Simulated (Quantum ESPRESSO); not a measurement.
## Au (Gold): heat capacity C_V against temperature, fitted and tested on a withheld row

The database entry behind the starting cell differs from later determinations by our own check (0.1 to 0.3 % short, probably kX units), so it need not match the best structure at ambient conditions.

System: Au (Gold), 1 Au in the cell, space group Fm-3m. Cell as run: a = 2.860, b = 2.860, c = 2.860 Å, angles 60.0, 60.0, 60.0°, 1 atoms. From the study “Au (Gold): phonons by linear response”.

Method: DFT LDA, scalar-relativistic, plane waves, GBRV ultrasoft pseudopotentials (Quantum ESPRESSO 7.5). Settings shared by all rows: cutoff 40 Ry, 16×16×16 k-mesh, Marzari-Vanderbilt occupations, smearing width 0.02 Ry, 4×4×4 q-mesh, acoustic sum rule “crystal”, DOS mesh 19×19×19. These are harmonic frequencies at zero temperature: anharmonic shifts and linewidths and thermal expansion are left out. Spin-orbit coupling is left out, which can matter for the heavy elements here.

Harmonic thermodynamic functions per atom, summed over the density of states scaled to three modes an atom; melting is ignored.

Results; the value marked ? is withheld:

| temperature (K) | heat capacity C_V (J/mol-atom/K) |
| --- | --- |
| 0 | 0.00 |
| 50 | 14.31 |
| 100 | 21.20 |
| 200 | 23.90 |
| 300 | 24.47 |
| 400 | 24.68 |
| 500 | ? |
| 600 | 24.82 |
| 700 | 24.86 |
| 800 | 24.88 |
| 900 | 24.89 |
| 1000 | 24.90 |

**Question.** What heat capacity C_V should the row at temperature = 500 K hold? Fit a suitable law to the other rows.

**Law.** At high temperature the harmonic heat capacity approaches 3R as C_V = 3R (1 − Θ²/20T² + b/T⁴), a parabola in 1/T², with Θ the second-moment Debye temperature. Only rows above 0.85 × 3R are used. In symbols, C_V = c0 + c1 w + c2 w², w = 10⁴/T², with heat capacity C_V in J/mol-atom/K.

**Fit.** Least squares on 8 rows gives c0 = 24.9446, c1 = -4.3195 and c2 = 0.5622.

| temperature (K) | w | computed | fit | computed − fit |
| --- | --- | --- | --- | --- |
| 200 | 0.25 | 23.90 | 23.900 | 0.000 |
| 300 | 0.11111 | 24.47 | 24.472 | -0.002 |
| 400 | 0.0625 | 24.68 | 24.677 | 0.003 |
| 600 | 0.027778 | 24.82 | 24.825 | -0.005 |
| 700 | 0.020408 | 24.86 | 24.857 | 0.003 |
| 800 | 0.015625 | 24.88 | 24.877 | 0.003 |
| 900 | 0.012346 | 24.89 | 24.891 | -0.001 |
| 1000 | 0.01 | 24.90 | 24.901 | -0.001 |

The intercept, 24.94, stands against 3R = 24.94 J/(mol K). From the linear term, Θ = √(−20 × 10⁴ c1 / c0) = 186 K.

**Prediction.** At temperature = 500 K, w = 0.04, so the law predicts 24.773 J/mol-atom/K. The computed value is 24.77 J/mol-atom/K, within one unit of its last digit of the prediction. The row lies between fitted rows, so this is an interpolation. The miss is of the size of the rounding of the printed values.

Measured cost of this study's runs, whether or not they are used above (LDA, Au, 1 atom, k-mesh 16×16×16, cutoff 40 Ry), on shared hosts:

| program | run | q-mesh | hardware | wall time |
| --- | --- | --- | --- | --- |
| Quantum ESPRESSO's pw.x | SCF | – | 4 MPI ranks of Intel Xeon 6975P-C (Granite Rapids) | 5.5 s |
| Quantum ESPRESSO's ph.x | phonons by linear response | 4×4×4 | 4 MPI ranks of Intel Xeon 6975P-C (Granite Rapids) | 9.4 min |
| Quantum ESPRESSO's matdyn.x | phonon density of states | 4×4×4 | 1 thread of Intel Xeon 6975P-C (Granite Rapids) | 2.8 s |

Each time is that of one step. Some steps read the files of earlier runs, which need not all be listed here.

[Hosts, paths, dates, database ids (printed as entryN), source tags and the programs' standing remarks are cut or masked in the printed files.]
